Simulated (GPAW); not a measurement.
The Se K edge of atom 1 in NiSe (Sederholmite, P6_3/mmc), with 6 Ni at 2.50 Å (distorted trigonal prismatic, site symmetry -6m2), was computed in 2 ways: excited-electron core hole (neutral cell) and no core hole. Program and functional: GPAW, LDA, Gaussian full width 2.33 eV up to 4 eV, rising linearly to 3.5 eV at 25 eV; cells of 4 and 12 atoms (the run without a hole in the smaller).

Each run is counted from its own lowest empty level or Fermi level and scaled to a mean of 1 over its first 20 eV.

```csv
E (eV),run 1,run 2
-2.00,0.04,0.08
-1.25,0.21,0.35
-0.50,0.58,0.93
0.25,0.98,1.55
1.00,1.02,1.65
1.75,0.69,1.15
2.50,0.47,0.60
3.25,0.58,0.42
4.00,0.85,0.59
4.75,1.01,0.81
5.50,1.06,0.92
6.25,1.16,0.99
7.00,1.33,1.09
7.75,1.47,1.14
8.50,1.51,1.16
9.25,1.49,1.26
10.00,1.46,1.44
10.75,1.39,1.54
11.50,1.26,1.43
12.25,1.11,1.20
13.00,0.98,0.99
13.75,0.88,0.87
14.50,0.83,0.79
15.25,0.80,0.77
16.00,0.79,0.78
16.75,0.78,0.80
17.50,0.76,0.80
18.25,0.74,0.79
19.00,0.74,0.78
19.75,0.76,0.75
20.50,0.77,0.69
21.25,0.77,0.61
22.00,0.76,0.55
22.75,0.75,0.56
23.50,0.75,0.64
24.25,0.76,0.73
25.00,0.79,0.80
25.75,0.83,0.83
26.50,0.87,0.83
27.25,0.89,0.79
28.00,0.89,0.73
28.75,0.89,0.67
29.50,0.90,0.63
30.25,0.92,0.65
31.00,0.95,0.73
31.75,0.98,0.83
```

Question: Which run is which?

Run 1: excited-electron core hole (neutral cell) (area from −2 to 6 eV 5.7, main maxima 0.6 eV (1.06) and 8.4 eV (1.51)). Run 2: no core hole (area from −2 to 6 eV 6.9, main maxima 0.8 eV (1.69), 10.8 eV (1.54), 17.2 eV (0.80) and 26.0 eV (0.84)). With each curve scaled to its own mean, the area from −2 to 6 eV with the hole is 5.7 against 6.9, and the centre of weight from −1 to 20 eV moves by +0.4 eV (first and strongest maxima below 20 eV: 0.8 eV (1.69), 10.8 eV (1.54) and 17.2 eV (0.80) without the hole, 0.6 eV (1.06) and 8.4 eV (1.51) with it): the near-edge weight falls against the higher-lying part.

Wall times of the underlying runs (GPAW, LDA, spin-polarised, NiSe, cutoff 430 eV), all on 4 MPI ranks of AMD EPYC 9R14 (Zen 4), shared host:

| run | atoms | k-mesh | spectrum's k-mesh | empty bands | core hole | wall time |
| --- | --- | --- | --- | --- | --- | --- |
| SCF | 4 | 8×8×5 | – | – | – | 16 s |
| core-level spectrum | 4 | 11×11×7 | 5×5×3 | 50 | – | 28 s |
| core-level spectrum | 12 | 3×3×3 | 4×4×4 | 144 | XCH | 2.8 min |

[Banner, clock and machine lines of the logs are left out without a mark of their own.]

[Logs are printed without paths, hosts, clocks, repeated set-up lines and the standing remarks that a program may print on its own settings, such as how far it seeks lower states.]

[Hosts, paths, dates, database ids (printed as entryN), source tags and the programs' standing remarks are cut or masked in the printed files.]

[Lists of maxima count a maximum above −3 eV only where it reaches 4 % of the highest in the window and stands out from its surroundings by 2 % of it (1.5 % where it reaches 55 %); shoulders and weaker maxima are passed over, and of the rest the first, up to two pre-edge ones and the few strongest are named.]
